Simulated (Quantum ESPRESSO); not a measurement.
# Monolayer T-PtS2: surface electronic structure

Aim: the bands that angle-resolved photoemission would see on monolayer T-PtS2, and the vacuum level. Spin–orbit coupling is left out of the bands unless a step names it.

Calculated with Quantum ESPRESSO 7.5; DFT, PBEsol, plane waves, ultrasoft GBRV pseudopotentials, scalar-relativistic.

### 1. The starting structure

The structure is trigonal, space group P-3m1 (No. 164). The conventional cell has a = 3.543 Å, b = 3.543 Å, c = 5.039 Å, α = 90.00°, β = 90.00°, γ = 120.00°. Nearest to Pt lie 6 S at 2.34 Å. S has 3 Pt at 2.34 Å nearest. Farther neighbours and most contacts between anions are not listed.

### 2. The crystal that the slab is cut from: self-consistent run

The crystal itself, as given and without relaxation, is the reference for what the surface changes.

The input, scf.in:

```
&control
  calculation = 'scf'
  prefix = 'pes'
  outdir = './tmp'
  pseudo_dir = './pp'
  tprnfor = .true.
  tstress = .true.
/
&system
  ibrav = 0
  nat = 3
  ntyp = 2
  ecutwfc = 40.0
  ecutrho = 200.0
  occupations = 'smearing'
  nbnd = 26
  smearing = 'fd'
  degauss = 0.00147
/
&electrons
  conv_thr = 1.8e-08
  mixing_beta = 0.5
  electron_maxstep = 120
/
ATOMIC_SPECIES
Pt 195.0840 pt_pbesol_v1.4.uspp.F.UPF
S 32.0600 s_pbesol_v1.4.uspp.F.UPF
CELL_PARAMETERS angstrom
 3.543200000 0.000000000 0.000000000
 -1.771600000 3.068501211 0.000000000
 0.000000000 0.000000000 5.038800000
ATOMIC_POSITIONS crystal
Pt 0.000000000 0.000000000 0.000000000
S 0.666666667 0.333333333 0.773000000
S 0.333333333 0.666666667 0.227000000
K_POINTS automatic
12 12 6 0 0 0
```

Run with:

```sh
OMP_NUM_THREADS=1 mpirun -n 4 pw.x -nk 4 -in scf.in > scf.out
```

The runs that follow: the crystal that the slab is cut from: levels for the DOS; projected DOS and spectra; relaxation; self-consistent run; planar potential and vacuum level; bands by layer; other settings: self-consistent run: degauss = 0.00735; other settings: planar potential: degauss = 0.00735. Settings of the main run: cutoff 544.2 eV, 12×12×1 k-mesh, fd occupations, smearing width 0.02 eV, gbrv-pbesol-1.5, 22 bands, spectral half width 0.1 eV, supercell matrix ([1, 0, 0], [0, 1, 0], [0, 0, 1]), primitive lattice ([3.5432, 0.0, 0.0], [-1.7716, 3.0685, 0.0], [0.0, 0.0, 17.287617]) Å, weights of the smooth orbitals' plane-wave coefficients, renormalised.

Before running: what should come out for the ionisation potential and electron affinity (Kohn–Sham)?

The valence top of monolayer T-PtS2 lies 6.34 eV below the vacuum and the lowest empty level 4.57 eV. The gap on the path is indirect, from a point between K and Γ to a point between Γ and M. The scalar-relativistic gap is 0.99 eV wider than in the crystal as given, the usual direction, since the bands that disperse along the stacking narrow in few sheets; relaxation of the sheet may add to it.

| Quantity | Value |
| --- | --- |
| ionisation potential | 6.34 eV |
| electron affinity (Kohn–Sham) | 4.57 eV |

The in-plane lattice is the parent's, not this functional's own, and band edges are sensitive to such strain. Spin–orbit coupling is left out, which matters for the heavy atoms here. The affinity uses the Kohn–Sham gap, which is too small, so the true affinity is lower and the true ionisation potential usually higher.

Measured cost of this study's runs, whether or not they are used above (PtS2, 3 atoms, cutoff 544.2 eV), on shared hosts:

| program | run | level | k-mesh | hardware | wall time |
| --- | --- | --- | --- | --- | --- |
| Quantum ESPRESSO's pw.x | SCF | PBEsol | 12×12×6 | 4 MPI ranks of Intel Xeon 6975P-C (Granite Rapids) | 9.7 s |
| Quantum ESPRESSO's pw.x | states at fixed density | PBEsol | 12×12×8 | 4 MPI ranks of Intel Xeon 6975P-C (Granite Rapids) | 12 s |
| Quantum ESPRESSO's projwfc.x | projections | PBEsol | 12×12×6 | 4 MPI ranks of Intel Xeon 6975P-C (Granite Rapids) | 1.4 s |
| Quantum ESPRESSO's pw.x | relaxation of atoms | PBEsol+D3(BJ) | 6×6×1 | 4 MPI ranks of Intel Xeon 6975P-C (Granite Rapids) | 30 s |
| Quantum ESPRESSO's pw.x | SCF | PBEsol | 12×12×1 | 4 MPI ranks of Intel Xeon 6975P-C (Granite Rapids) | 14 s |
| Quantum ESPRESSO's pp.x and average.x | post-processing | PBEsol | 12×12×1 | 1 thread of Intel Xeon 6975P-C (Granite Rapids) | 2.6 s |
| Quantum ESPRESSO's pw.x | bands at fixed density | PBEsol | – | 4 MPI ranks of Intel Xeon 6975P-C (Granite Rapids) | 17 s |
| Quantum ESPRESSO's pw.x | SCF (altered settings) | PBEsol | 12×12×1 | 4 MPI ranks of Intel Xeon 6975P-C (Granite Rapids) | 14 s |
| Quantum ESPRESSO's pp.x and average.x | post-processing (altered settings) | PBEsol | 12×12×1 | 1 thread of Intel Xeon 6975P-C (Granite Rapids) | 2.6 s |

Each time is that of one step. Some steps read the files of earlier runs, which need not all be listed here.

[Logs are printed without paths, hosts, clocks, repeated set-up lines and the standing remarks that a program may print on its own settings, such as how far it seeks lower states.]

[Hosts, paths, dates, database ids (printed as entryN), source tags and the programs' standing remarks are cut or masked in the printed files.]

[Maps of the electrostatic potential energy from the unnamed code leave out the sawtooth potential of an applied field or a dipole correction, so their vacuum need not be flat; work functions include it.]
